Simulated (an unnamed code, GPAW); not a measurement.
**MoS3 (model structure): convergence and level of theory in optics**

Settings are changed, step by step, from a base run on MoS3 (model structure). The cell was made here by substitution or stacking, whether or not such a phase is known. It was built so: All O replaced by S and W replaced by Mo in the Pm-3m structure of WO3. The cell is first relaxed with the unnamed code.

Calculated with GPAW 26.7.0; DFT, PBE, plane-wave PAW (GPAW data sets), scalar-relativistic, RPA, optical limit.

## Step 1: The starting structure

It takes space group Pm-3m (No. 221, cubic). The conventional cell has a = 4.843 Å, b = 4.843 Å, c = 4.843 Å, α = 90.00°, β = 90.00°, γ = 90.00°. Mo has 6 S at 2.42 Å nearest. Nearest to S lie 2 Mo at 2.42 Å. All O replaced by S and W replaced by Mo in the Pm-3m structure of WO3. Farther neighbours and most contacts between anions are not listed.

## Step 2: Relaxation

The structure was built or cut out here, so it is relaxed before any spectrum is computed.

This step: DFT, PBE, plane-wave PAW, default files, scalar-relativistic, relaxation (unnamed code).

Contents of input.yaml:

```yaml
crystal:
  lattice:
    - [4.84339554, 0.0, 0.0]
    - [0.0, 4.84339554, 0.0]
    - [0.0, 0.0, 4.84339554]
  atoms:
    - { symbol: Mo, position: [0.0, 0.0, 0.0] }
    - { symbol: S, position: [0.5, 0.0, 0.0] }
    - { symbol: S, position: [0.0, 0.5, 0.0] }
    - { symbol: S, position: [0.0, 0.0, 0.5] }
kpoints:
  mp_grid: { grid: [5, 5, 5] }
scf:
  occupations: { method: fermi_dirac, width: 0.05 }
hamiltonian:
  xc: pbe
output:
  forces: true
  stress: true
relax:
  f_tol: 0.02
  max_steps: 50
  cell: {}
```

Launch:

```bash
$ dft run input.yaml --threads 1 --pin off --max-ram 4096MiB --backend cpu --events-out ev --progress --plain --runs-dir out
```

Numbers of over 12 decimals in the logs are rounded to 6 here.

Log:

```text
Engine: dft, x86_64-unknown-linux-gnu
Pseudopotentials: kind: paw
Pseudopotential: Mo, paw, valence charge 14, recommended cutoff 420 eV (normal), Mo.paw
Pseudopotential: S, paw, valence charge 6, recommended cutoff 420 eV (normal), S.paw
Functional definition: PBE
  parameter kappa = 0.804
  parameter beta = 0.066725
  exchange = pbe_x(kappa = kappa, mu = beta*pi^2/3)
[...]
F+E_penalty+E_count = -7662.13628828 eV   max|allowed force component| = 2.786e-30 eV/Å   (the final SCF, on the basis selected at the relaxed cell)
  cell:  # Å, volume = 102.9087 Å³
    - [4.686163, 0, 0]
    - [0, 4.686163, 0]
    - [0, 0, 4.686163]
  atoms:
    - { symbol: Mo, position: [0, 0, 0] }
    - { symbol: S, position: [0.5, 0, 0] }
    - { symbol: S, position: [0, 0.5, 0] }
    - { symbol: S, position: [0, 0, 0.5] }
[key lines of the parts left out:]
SCF converged after 6 iterations
Free energy (F): -7662.136288 eV
Fermi energy:    5.096784 eV
P = ⅓ Tr σ = -0.0094 GPa (-0.094 kbar)
```

Wall time 8.9 s (1 thread of Intel Xeon Platinum 8259CL at 2.50GHz (Skylake/Cascade Lake), shared host); peak memory 0.42 GiB.

Step by step:

| step | energy less that of the first step (eV) | largest force component (eV/Å) | pressure (GPa) | volume (Å³) |
| --- | --- | --- | --- | --- |
| 1 | 0.0000 | 0.0000 | -6.70 | 113.62 |
| 2 | -0.2345 | 0.0000 | 1.87 | 100.76 |
| 3 | -0.2462 | 0.0000 | -0.33 | 103.30 |
| 4 | -0.2466 | 0.0000 | -0.01 | 102.91 |
| 5* | -0.2460 | 0.0000 | -0.01 | 102.91 |

Relaxation steps marked * repeat the geometry before them on a plane-wave basis chosen anew for their cell, so energy and pressure can jump there.

Forces are held to the 48 operations that the run works with; a distortion that breaks them can't arise in this run.

| conventional cell, symmetrised | before | after | change |
| --- | --- | --- | --- |
| a (Å) | 4.843 | 4.686 | -3.2 % |
| b (Å) | 4.843 | 4.686 | -3.2 % |
| c (Å) | 4.843 | 4.686 | -3.2 % |
| volume (Å³/atom) | 28.40 | 25.73 | -9.4 % |

The relaxed structure:

```cif
data_structure
_symmetry_space_group_name_H-M 'P 1'
_symmetry_Int_Tables_number 1
_cell_length_a 4.6862
_cell_length_b 4.6862
_cell_length_c 4.6862
_cell_angle_alpha 90.000
_cell_angle_beta 90.000
_cell_angle_gamma 90.000
_cell_volume 102.91
loop_
_atom_site_label
_atom_site_type_symbol
_atom_site_fract_x
_atom_site_fract_y
_atom_site_fract_z
_atom_site_occupancy
Mo1 Mo 0.00000 0.00000 0.00000 1
S2 S 0.50000 0.00000 0.00000 1
S3 S 0.00000 0.50000 0.00000 1
S4 S 0.00000 0.00000 0.50000 1
```

The relaxation ends with a pressure of -0.01 GPa.

## Step 3: Ground state

First the ground state: is it a metal or has it a gap?

This step: DFT, PBE, plane-wave PAW (GPAW data sets), scalar-relativistic, ground state (GPAW 26.7.0).

Contents of gs.py:

```python
from ase import Atoms
from ase.dft.bandgap import bandgap
from gpaw import GPAW, PW, FermiDirac

atoms = Atoms(['Mo', 'S', 'S', 'S'],
              cell=[[4.686162754200, 0.000000000000, 0.000000000000],
                    [0.000000000000, 4.686162754200, 0.000000000000],
                    [0.000000000000, 0.000000000000, 4.686162754200]],
              scaled_positions=[[0.000000000000, 0.000000000000, 0.000000000000],
                                [0.500000000000, 0.000000000000, 0.000000000000],
                                [0.000000000000, 0.500000000000, 0.000000000000],
                                [0.000000000000, 1.000000000000, 0.500000000000]],
              pbc=[True, True, True])
atoms.calc = GPAW(mode=PW(400), xc='PBE', kpts={'size': (5, 5, 5), 'gamma': True},
                  occupations=FermiDirac(0.05), maxiter=150, txt='gs.txt')
print('energy (eV)', atoms.get_potential_energy())
print('Fermi level (eV)', atoms.calc.get_fermi_level())
print('valence electrons', atoms.calc.get_number_of_electrons())
print('gap (eV)', bandgap(atoms.calc, output=None)[0])
print('direct gap (eV)', bandgap(atoms.calc, direct=True, output=None)[0])
atoms.calc.write('gs.gpw')
```

Launch:

```bash
$ OMP_NUM_THREADS=1 python gs.py
```

Log:

```text
__  _  _
 | _ |_)|_||  |
 |__||  | ||/\| - 26.7.0

Versions:
  Python: 3.12.14
  ASE:    3.29.0
  Numpy:  2.5.5
  Scipy:  1.18.1
  Libxc:  7.0.0

Input parameters:
  mode=PW(ecut=400.0),
  kpts=MonkhorstPack(size=(5, 5, 5), gamma=True),
  maxiter=150,
  occupations=Occupations(name='fermi-dirac', width=0.05, fixmagmom=False),
  xc=XC(name='PBE')

Diagonalizing LCAO Hamiltonian
Converting LCAO to pw mode
[...]
| band index |      eig [eV] | occ [0-2] |
|          0 |       -58.801 |     2.000 |
|        ... |               |           |
|         11 |         1.748 |     2.000 |
|         12 |         1.748 |     2.000 |
[...]
|         22 |        10.331 |     0.000 |
|         23 |        10.946 |     0.000 |

No gap
No difference between direct/indirect transitions

--- standard output ---
energy (eV) -23.381285
Fermi level (eV) 3.543865
valence electrons 32.0
gap (eV) 0.0
direct gap (eV) 0.0
[key lines of the parts left out:]
Converged in 11 steps
Free energy:     -23.413746
dipole moment: (-47.692854, -47.692854, -47.692854)  # |e|*Ang
```

Read-outs, printed or worked out from the files:

* energy: -23.38 eV
* Fermi energy: 3.544 eV
* electrons: 32

There are states at the Fermi level within the smearing, so the occupations stay smeared and the carriers get a Drude term.

## Step 4: Bands for the response

At the fixed density, many empty bands are solved on the mesh of the response, since the spectrum sums over them.

This step: DFT, PBE, plane-wave PAW (GPAW data sets), scalar-relativistic, bands at fixed density (GPAW 26.7.0).

Contents of nscf.py:

```python
from ase.dft.bandgap import bandgap
from gpaw import GPAW, FermiDirac

calc = GPAW('gs.gpw').fixed_density(kpts={'size': (8, 8, 8), 'gamma': True}, nbands=71, convergence={'bands': 65},
                                    occupations=FermiDirac(0.05), txt='nscf.txt')
print('gap (eV)', bandgap(calc, output=None)[0])
print('direct gap (eV)', bandgap(calc, direct=True, output=None)[0])
print('top band over the Fermi level (eV)', min(calc.get_eigenvalues(kpt=k)[64] for k in range(len(calc.get_ibz_k_points()))) - calc.get_fermi_level())
calc.write('full.gpw', mode='all')
```

Launch:

```bash
$ OMP_NUM_THREADS=1 python nscf.py
```

Log:

```text
Diagonalizing LCAO Hamiltonian
Converting LCAO to pw mode
convergence criteria:
- Maximum integral of absolute [eigenst]ate change: 4e-08 eV^2 / valence electron
maximum number of iterations: 150

SCF iterations
|iter     |      energy | eigst |  dens |
|iter:   1||             | +3.50 |       |
|iter:   2||             | +2.33 |       |
|iter:   3||             | +1.25 |       |
[...]
|iter:  21||             | -6.96 |       |
|iter:  22||             | -7.27 |       |
|iter:  23||             | -7.57c|       |
SCF steps: 23
  __  _  _
 | _ |_)|_||  |
 |__||  | ||/\| - 26.7.0

Versions:
  Python: 3.12.14
  ASE:    3.29.0
  Numpy:  2.5.5
  Scipy:  1.18.1
  Libxc:  7.0.0

Input parameters:
  mode=PW(ecut=400.0),
  convergence={'bands': 65},
  gpts=array([24, 24, 24]),
  kpts=MonkhorstPack(size=(8, 8, 8), gamma=True),
  maxiter=150,
  nbands=71,
  occupations=Occupations(name='fermi-dirac', width=0.05, fixmagmom=False),
  parallel={},
  xc=XC(name='PBE')

--- standard output ---
gap (eV) 0.0
direct gap (eV) 0.0
top band over the Fermi level (eV) 28.518860
```

## Step 5: Dielectric function, RPA

Local fields let the induced charge screen the field inside the cell, which as a rule lowers ε, most along directions where the density is uneven.

This step: DFT, PBE, plane-wave PAW (GPAW data sets), scalar-relativistic, RPA, optical limit (GPAW 26.7.0).

Contents of df.py:

```python
from gpaw.response.df import DielectricFunction

df = DielectricFunction('full.gpw', frequencies={'type': 'nonlinear', 'domega0': 0.03, 'omega2': 8},
                        ecut=30,
                        eta=0.05,
                        nbands=65,
                        rate=0.03,
                        txt='df.txt')
for direction in ['x']:
    df.get_dielectric_function(xc='RPA', direction=direction, filename=f'df_{direction}.csv')
```

Launch:

```bash
$ OMP_NUM_THREADS=1 python df.py
```

Log:

```text
Using integrator: PointIntegrator
NonLinearFrequencyDescriptor(from 0.000 to 93.938 eV, 535 points)
Nonperiodic BCs:  [False False False]
Using integrator: PointIntegrator
NonLinearFrequencyDescriptor(from 0.000 to 93.938 eV, 535 points)
Nonperiodic BCs:  [False False False]
Using integrator: PointIntegrator

Calculating chi0 body with:
    Ground state adapter containing:
    Number of spins: 1
    Number of kpoints: 512
    Number of irreducible kpoints: 35
    Number of completely occupied states: 13
    Number of partially occupied states: 21

[...]
Integral kind: spectral function wings

Calculating drude chi0 with:
    Number of frequency points:535
    Plasma frequency decay rate: 0.03 eV

    Ground state adapter containing:
    Number of spins: 1
    Number of kpoints: 512
    Number of irreducible kpoints: 35
    Number of completely occupied states: 13
    Number of partially occupied states: 21

Symmetries of q_c:
    Direct symmetries (Uq -> q): 48
    Indirect symmetries (TUq -> q): 0
In total 48 allowed symmetries.

35 groups of equivalent kpoints. 93.1640625% reduction.

Integral kind: intraband
Plasma frequency:
[[3.+0.j 0.+0.j 0.+0.j]
 [0.+0.j 3.+0.j 0.+0.j]
 [0.+0.j 0.+0.j 3.+0.j]]
```

Read-outs, printed or worked out from the files:

| Item | Value |
| --- | --- |
| centre of weight of the strongest loss peak in the window | 21.52 eV |

The Im ε, E ∥ x has structure finer than the step of the table below, so its rows give means over 1 eV, whole bins alone (the curve runs from 0.305 to 25.0 eV). Peaks (eV: height): 0.7: 23.2, 1.2: 69.5.

Sum at mesh points, not converged in k. Im ε, E ∥ x against photon energy; means over each step:

| photon energy (eV) | Im ε, E ∥ x |
| --- | --- |
| 1 | 26.6 |
| 2 | 7.96 |
| 3 | 3.69 |
| 4 | 5.63 |
| 5 | 3.45 |
| 6 | 2.59 |
| 7 | 1.24 |
| 8 | 1.74 |
| 9 | 2.44 |
| 10 | 2.14 |
| 11 | 1.80 |
| 12 | 1.20 |
| 13 | 1.06 |
| 14 | 1.16 |
| 15 | 1.12 |
| 16 | 1.13 |
| 17 | 0.985 |
| 18 | 0.871 |
| 19 | 0.920 |
| 20 | 0.657 |
| 21 | 0.563 |
| 22 | 0.462 |
| 23 | 0.293 |
| 24 | 0.300 |

## Step 6: Fewer bands

The geometry of step 5 again, with the band count changed.

How many empty bands does the window need?

df.py: that of step 5 with these lines changed.

```diff
@@ -5,3 +5,3 @@
                         eta=0.05,
-                        nbands=65,
+                        nbands=32,
                         rate=0.03,
```

Launch:

```bash
$ OMP_NUM_THREADS=1 python df.py
```

Log:

```text
Using integrator: PointIntegrator
NonLinearFrequencyDescriptor(from 0.000 to 75.754 eV, 514 points)
Nonperiodic BCs:  [False False False]
Using integrator: PointIntegrator
NonLinearFrequencyDescriptor(from 0.000 to 75.754 eV, 514 points)
Nonperiodic BCs:  [False False False]
Using integrator: PointIntegrator

Calculating chi0 body with:
    Ground state adapter containing:
    Number of spins: 1
    Number of kpoints: 512
    Number of irreducible kpoints: 35
    Number of completely occupied states: 13
    Number of partially occupied states: 21

[...]
Integral kind: spectral function wings

Calculating drude chi0 with:
    Number of frequency points:514
    Plasma frequency decay rate: 0.03 eV

    Ground state adapter containing:
    Number of spins: 1
    Number of kpoints: 512
    Number of irreducible kpoints: 35
    Number of completely occupied states: 13
    Number of partially occupied states: 21

Symmetries of q_c:
    Direct symmetries (Uq -> q): 48
    Indirect symmetries (TUq -> q): 0
In total 48 allowed symmetries.

35 groups of equivalent kpoints. 93.1640625% reduction.

Integral kind: intraband
Plasma frequency:
[[3.+0.j 0.+0.j 0.+0.j]
 [0.+0.j 3.+0.j 0.+0.j]
 [0.+0.j 0.+0.j 3.+0.j]]
```

Numbers from this step:

| Property | Result |
| --- | --- |
| centre of weight of the strongest loss peak in the window | 6.588 eV |

The runs together. The Im ε by photon energy; read off at these points:

| photon energy (eV) | base run | fewer bands |
| --- | --- | --- |
| 0.50 | 8.52 | 8.51 |
| 0.68 | 23.0 | 22.9 |
| 1.00 | 18.8 | 18.5 |
| 1.21 | 69.5 | 69.0 |
| 1.50 | 27.8 | 27.7 |
| 2.00 | 3.79 | 3.80 |
| 2.50 | 2.12 | 2.12 |
| 3.00 | 5.96 | 5.93 |
| 3.50 | 4.32 | 4.31 |
| 3.76 | 8.77 | 8.67 |
| 4.00 | 4.21 | 4.15 |
| 4.16 | 8.43 | 8.37 |
| 4.50 | 3.06 | 3.05 |
| 5.00 | 4.35 | 4.33 |
| 5.50 | 1.73 | 1.72 |
| 6.00 | 2.41 | 2.43 |
| 6.50 | 0.653 | 0.657 |
| 7.00 | 1.09 | 1.09 |
| 7.50 | 1.60 | 1.60 |
| 8.00 | 1.44 | 1.41 |
| 8.50 | 2.52 | 2.49 |
| 9.00 | 2.32 | 2.28 |
| 9.50 | 2.36 | 2.36 |
| 10.00 | 2.11 | 2.12 |
| 10.50 | 1.89 | 1.88 |
| 11.00 | 1.95 | - |
| 11.50 | 1.60 | - |
| 12.00 | 1.27 | - |
| 12.50 | 0.968 | - |
| 13.00 | 0.967 | - |
| 13.50 | 1.10 | - |
| 14.00 | 1.25 | - |
| 14.50 | 1.00 | - |
| 15.00 | 1.20 | - |
| 15.50 | 1.11 | - |
| 16.00 | 1.21 | - |
| 16.50 | 1.02 | - |
| 17.00 | 1.06 | - |
| 17.50 | 0.846 | - |
| 18.00 | 0.894 | - |
| 18.50 | 0.964 | - |
| 19.00 | 0.952 | - |
| 19.50 | 0.862 | - |
| 20.00 | 0.635 | - |
| 20.50 | 0.585 | - |
| 21.00 | 0.556 | - |
| 21.50 | 0.500 | - |
| 22.00 | 0.521 | - |
| 22.50 | 0.350 | - |
| 23.00 | 0.310 | - |
| 23.50 | 0.251 | - |
| 24.00 | 0.335 | - |
| 24.50 | 0.296 | - |

The most distinct maxima of the Im ε (base run) lie at 0.68 and 1.21 eV, the highest at 1.21 eV.

## Step 7: Another setting tried

In this try the input is made faulty on purpose, to show what that does.

df.py: that of step 6 with these lines changed.

```diff
@@ -5,4 +5,5 @@
                         eta=0.05,
-                        nbands=32,
+                        nbands=65,
                         rate=0.03,
+                        intraband=False,
                         txt='df.txt')
```

Launch:

```bash
$ OMP_NUM_THREADS=1 python df.py
```

Log:

```text
Using integrator: PointIntegrator
NonLinearFrequencyDescriptor(from 0.000 to 93.938 eV, 535 points)
Nonperiodic BCs:  [False False False]
Using integrator: PointIntegrator
NonLinearFrequencyDescriptor(from 0.000 to 93.938 eV, 535 points)
Nonperiodic BCs:  [False False False]

Calculating chi0 body with:
    Ground state adapter containing:
    Number of spins: 1
    Number of kpoints: 512
    Number of irreducible kpoints: 35
    Number of completely occupied states: 13
    Number of partially occupied states: 21

    Linear response parametrization:
    q_c: [0.0, 0.0, 0.0]
    Number of frequency points: 535
    Planewave cutoff: 30.0
    Number of bands: 65
    Number of planewaves: 33
    Broadening (eta): 0.05

Integrating chi0 body.

Symmetries of q_c:
    Direct symmetries (Uq -> q): 48
    Indirect symmetries (TUq -> q): 0
In total 48 allowed symmetries.

35 groups of equivalent kpoints. 93.1640625% reduction.

Integral kind: spectral function

Calculating chi0 optical extensions with:
    Ground state adapter containing:
    Number of spins: 1
    Number of kpoints: 512
    Number of irreducible kpoints: 35
    Number of completely occupied states: 13
    Number of partially occupied states: 21

    Linear response parametrization:
    Number of frequency points: 535
    Planewave cutoff: 30.0
    Number of bands: 65
    Number of planewaves: 33
    Broadening (eta): 0.05
Integrating chi0 head and wings.

Symmetries of q_c:
    Direct symmetries (Uq -> q): 48
    Indirect symmetries (TUq -> q): 0
In total 48 allowed symmetries.

35 groups of equivalent kpoints. 93.1640625% reduction.

Integral kind: spectral function wings
```

The run finished. A setting was moved off its sound value on purpose, so it serves as a test and not as the result.

The fault put into the input: the carriers' term left out of a metal.

The base run's input doesn't have this fault.

The centre of weight of the strongest loss peak stays at 21.5 eV.

The Im ε has structure finer than the step of the table below, so its rows give means over 0.5 eV, whole bins alone (the curve runs from 0.305 to 25.0 eV). Peaks (eV: height): sound run 0.68: 23.2, 1.21: 69.5; this run 0.68: 21.5, 1.21: 69.2.

The runs together. The Im ε by photon energy; means over each step:

| photon energy (eV) | sound run | this run |
| --- | --- | --- |
| 1.0 | 29.2 | 28.6 |
| 1.5 | 26.2 | 26.0 |
| 2.0 | 4.88 | 4.81 |
| 2.5 | 2.14 | 2.10 |
| 3.0 | 4.52 | 4.50 |
| 3.5 | 4.46 | 4.45 |
| 4.0 | 6.15 | 6.14 |
| 4.5 | 4.42 | 4.41 |
| 5.0 | 3.89 | 3.88 |
| 5.5 | 2.71 | 2.71 |
| 6.0 | 2.82 | 2.82 |
| 6.5 | 1.23 | 1.23 |
| 7.0 | 1.28 | 1.27 |
| 7.5 | 1.47 | 1.47 |
| 8.0 | 1.47 | 1.47 |
| 8.5 | 2.36 | 2.36 |
| 9.0 | 2.31 | 2.31 |
| 9.5 | 2.62 | 2.62 |
| 10.0 | 2.19 | 2.19 |
| 10.5 | 1.85 | 1.85 |
| 11.0 | 1.84 | 1.84 |
| 11.5 | 1.55 | 1.55 |
| 12.0 | 1.20 | 1.20 |
| 12.5 | 1.03 | 1.03 |
| 13.0 | 1.06 | 1.06 |
| 13.5 | 1.14 | 1.14 |
| 14.0 | 1.19 | 1.19 |
| 14.5 | 1.05 | 1.05 |
| 15.0 | 1.15 | 1.15 |
| 15.5 | 1.07 | 1.07 |
| 16.0 | 1.19 | 1.19 |
| 16.5 | 1.08 | 1.08 |
| 17.0 | 1.02 | 1.02 |
| 17.5 | 0.851 | 0.851 |
| 18.0 | 0.873 | 0.873 |
| 18.5 | 0.906 | 0.906 |
| 19.0 | 0.917 | 0.917 |
| 19.5 | 0.846 | 0.846 |
| 20.0 | 0.628 | 0.628 |
| 20.5 | 0.584 | 0.583 |
| 21.0 | 0.567 | 0.566 |
| 21.5 | 0.527 | 0.527 |
| 22.0 | 0.489 | 0.489 |
| 22.5 | 0.352 | 0.352 |
| 23.0 | 0.295 | 0.295 |
| 23.5 | 0.255 | 0.255 |
| 24.0 | 0.316 | 0.316 |
| 24.5 | 0.309 | 0.309 |

(Part 1 of 2 ends here.)

[Machine, clock and banner lines and Python warnings are left out of the logs.]

[Logs are printed without paths, hosts, clocks, repeated set-up lines and the standing remarks that a program may print on its own settings, such as how far it seeks lower states.]

[Hosts, paths, dates, database ids (printed as entryN), source tags and the programs' standing remarks are cut or masked in the printed files.]
